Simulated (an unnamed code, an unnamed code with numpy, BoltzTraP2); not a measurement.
# Calculated records

```cif
data_agbr
_symmetry_space_group_name_H-M 'F-43m'
_symmetry_Int_Tables_number 216
_cell_length_a 6.0287
_cell_length_b 6.0287
_cell_length_c 6.0287
_cell_angle_alpha 90.000
_cell_angle_beta 90.000
_cell_angle_gamma 90.000
_cell_volume 219.11
loop_
_atom_site_label
_atom_site_type_symbol
_atom_site_symmetry_multiplicity
_atom_site_Wyckoff_symbol
_atom_site_fract_x
_atom_site_fract_y
_atom_site_fract_z
_atom_site_occupancy
Ag1 Ag 4 a 0.00000 0.00000 0.00000 1
Br1 Br 4 d 0.25000 0.25000 0.75000 1
_calc_subject 'AgBr: polar coupling, polarons and model mobilities'
_calc_method 'DFT LDA, scalar-relativistic, plane waves, PAW'
_calc_program 'unnamed code and the unnamed code with numpy post-processing'
_calc_settings_of_one_run 'cutoff 420 eV, 8×8×8 k-mesh, fixed occupations'
_calc_cost '3 runs, 44 s in all on 2 threads of Arm Neoverse V2, shared host (the runs of this entry)'
_calc_notes 'The continuum model cannot tell whether a carrier traps itself on a few atoms, as holes do in many halides and oxides. Two models stand side by side: the polaron model dresses the carrier and counts polar modes alone, while the relaxation-time model keeps the bare mass and adds acoustic and impurity scattering, so their mobilities need not agree. Hellwarth’s formula also reads low where kT is well under the phonon energy, by about 3kT/2ħω. These are closed-form models on parabolic, isotropic bands, good for trends. They leave out intervalley, optical deformation and piezoelectric scattering, so where polar coupling is weak the mobilities can be several times too high, for holes up to ten times. Semilocal functionals usually give gaps that are too small, and light masses that are too light along with them. Spin–orbit coupling is left out, which can shift and split bands of the heavier elements.'
_calc_electron_polaron 'α = 0.478, binding 8.93 meV, Hellwarth mobility (polar modes) 574 cm²/Vs at 300 K'
_calc_hole_polaron 'α = 1.41, binding 26.7 meV, Hellwarth mobility (polar modes) 23.2 cm²/Vs at 300 K'
_calc_electron_mobility_model_300_k_1e17_cm_minus3 '543 cm²/Vs'
_calc_hole_mobility_model_300_k_1e17_cm_minus3 '23 cm²/Vs'
_calc_electron_hydrogenic_level '33.4 meV, effective-mass donor or acceptor, conductivity mass and static constant'
_calc_electron_bohr_radius '28.9 Å'
_calc_froehlich_estimate_of_the_gap_shift '-34.9 meV, zero-point, weak-coupling estimate'
```

[Launcher and loader lines and one remark on files are left out of these logs.]

[Logs are printed without paths, hosts, clocks, repeated set-up lines and the standing remarks that a program may print on its own settings, such as how far it seeks lower states.]

[Hosts, paths, dates, database ids (printed as entryN), source tags and the programs' standing remarks are cut or masked in the printed files.]
